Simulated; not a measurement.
Entries from a set of simulations; values are calculated unless marked as measured.

```xyz
2
Lattice="3.128 0.000 0.000 0.000 3.128 0.000 0.000 0.000 3.128" Properties=species:S:1:pos:R:3 pbc="T T T" subject="ZnAu (Pm-3m): phonons and vibrational spectra" method="DFT PBEsol, scalar-relativistic, plane waves, PAW; PAW set soft_1" program="unnamed code" settings_of_one_run="cutoff 420 eV, 16×16×16 k-mesh, 4×4×4 q-mesh, Methfessel-Paxton occupations, smearing width 0.2 eV, PAW set soft 1" cost="4 runs, 12 min in all on 4 threads of Arm Neoverse V1, shared host (the runs of this entry)" notes="The program’s warnings: eigensolver not converged and vibrations at or below zero. With no gap, or one that is small against the smearing, the frequencies hang on the k mesh and the smearing, most of all near Kohn anomalies. The phonon runs are without spin polarisation, although the cell has an odd electron count. Spin-orbit coupling is left out, which can matter for the heavy elements here. The PAW files were made for PBE and serve the other functionals too. A phonon run warned that its eigensolver left some bands unconverged in a pass. These are harmonic frequencies at zero temperature: anharmonic shifts, linewidths and thermal expansion are left out." space_group_after_relaxation_within_0p01_a="Pm-3m" volume_per_atom="15.3 Å³" electronic_character="no gap on this mesh" highest_optical_mode_at_the_zone_centre_no_lo_to_term="144 cm⁻¹" lowest_optical_zone_centre_mode="144 cm⁻¹" lowest_mode_on_the_q_mesh_acoustic_modes_at_gamma_apart="8.2 cm⁻¹" highest_frequency_on_the_path_or_at_a_solved_wavevector="177 cm⁻¹" zero_point_energy_per_atom="19.0 meV" heat_capacity_at_300_k="24.3 J/(mol atoms K)" vibrational_entropy_at_300_k="47.4 J/(mol atoms K)" debye_temperature_second_moment="213 K" imaginary_modes_on_the_4x4x4_q_mesh="none"
Zn    1.564    1.564    1.564
Au    0.000    0.000    0.000
```

[Logs are printed without paths, hosts, clocks, repeated set-up lines and the standing remarks that a program may print on its own settings, such as how far it seeks lower states.]

[Hosts, paths, dates, database ids (printed as entryN), source tags and the programs' standing remarks are cut or masked in the printed files.]
